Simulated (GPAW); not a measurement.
Computed results, one entry a study.

Dielectric function and optical constants of Be2C. Symmetry: Fm-3m, No. 225, cubic system. The conventional cell has a = 4.330 Å, b = 4.330 Å, c = 4.330 Å, α = 90.00°, β = 90.00°, γ = 90.00°. Nearest to C lie 8 Be at 1.87 Å. Nearest to Be lie 4 C at 1.87 Å. Farther neighbours are not listed. The calculation used DFT, PBE, plane-wave PAW (GPAW data sets), scalar-relativistic, RPA, optical limit (and 1 further level or step) in GPAW 26.7.0, with response mesh 17×17×17, line width 0.15 eV, local field cutoff 50 eV, cutoff 500 eV, RPA kernel in one of its runs. The electronic dielectric constant ε∞, mean over x, y and z (by symmetry where fewer were run) (RPA) is 6.64 and the main peak of Im epsilon, first axis is 7.41 eV. It took 2 runs, 24 s in all on 1 thread of Arm Neoverse V2, shared host (the runs of this entry). At this level (PBE, RPA) Be2C has ε∞ = 6.64 and n = 2.59 at 1550 nm, and Im ε peaks at 7.4 eV. On the mesh the gap is 1.20 eV and the least direct gap 4.11 eV, so on this mesh the band edges lie at different points. The database entry behind the starting cell differs from later determinations by our own check (0.1 to 0.3 % short, probably kX units). Excitons and phonon-assisted transitions are missing; PBE gaps are as a rule too small, which pulls the onset down and ε∞ up. Distinct maxima of Im ε, read by a parabola through the highest points, lie at 7.41 eV (22) and 9.01 eV (11).

[Hosts, paths, dates, database ids (printed as entryN), source tags and the programs' standing remarks are cut or masked in the printed files.]
